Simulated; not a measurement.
An input for the program (As2S3 (layers cut from the bulk crystal)):

```yaml
crystal:
  lattice:
    - [11.3996510795, -0.0691306813, 0.0]
    - [0.0245400751, 4.2379591174, 0.0]
    - [0.0, 0.0, 28.5]
  atoms:
    - { symbol: S, position: [0.841108128, 0.4887021618, 0.4532245539] }
    - { symbol: S, position: [0.4079922108, 0.4887692093, 0.4531741895] }
    - { symbol: As, position: [0.9832958813, 0.1356161362, 0.4763488032] }
    - { symbol: As, position: [0.2657356558, 0.1356790648, 0.4763137362] }
    - { symbol: S, position: [0.624558124, 0.9506034279, 0.4891016343] }
    - { symbol: S, position: [0.124558124, 0.4506034279, 0.5108983657] }
    - { symbol: As, position: [0.7657356558, 0.6356790648, 0.5236862638] }
    - { symbol: As, position: [0.4832958813, 0.6356161362, 0.5236511968] }
    - { symbol: S, position: [0.9079922108, 0.9887692093, 0.5468258105] }
    - { symbol: S, position: [0.341108128, 0.9887021618, 0.5467754461] }
  periodic: [true, true, false]
kpoints:
  mp_grid: { grid: [2, 4, 1] }
hamiltonian:
  xc: pbe
  pseudopotentials: { kind: paw, paw: { folder: soft_1 } }
scf:
  occupations: { method: fixed }
gw:
  n_empty_bands: 463
  ecut_chi: 28
  qp_bands: [v3, c3]
  qp_kpoints: band_edges
  screening: { model: contour_deformation }
```

```sh
dft run input.yaml --threads 8 --pin off --max-ram 17510MiB --backend cpu --events-out ev --progress --plain --runs-dir out
```

**Question.** Estimate wall time and host memory on 8 threads of AMD EPYC 7B13 (Zen 3), shared host.

It took 5.3 min; on shared hardware allow 2.6 min to 11 min. Peak host memory was 15 GiB. The sizes that set the cost: 26895 plane waves a state, 6 irreducible k points, 511 bands summed, 455 plane waves in the screening and 9 SCF cycles.

The screening grows as filled bands × empty bands × pairs of k points, times the square of the screening basis for the matrix.

[Paths, hosts, dates, memory and timing lines, banners, echoed tables and standing remarks are left out of the program output.]

[Logs are printed without paths, hosts, clocks, repeated set-up lines and the standing remarks that a program may print on its own settings, such as how far it seeks lower states.]

[Runs of the session that timed out or met a known fault of the program may be left out.]

[Cells called generated may have been cut or substituted from an entry of the Crystallography Open Database or the Materials Project.]

[Hosts, paths, dates, database ids (printed as entryN), source tags and the programs' standing remarks are cut or masked in the printed files.]
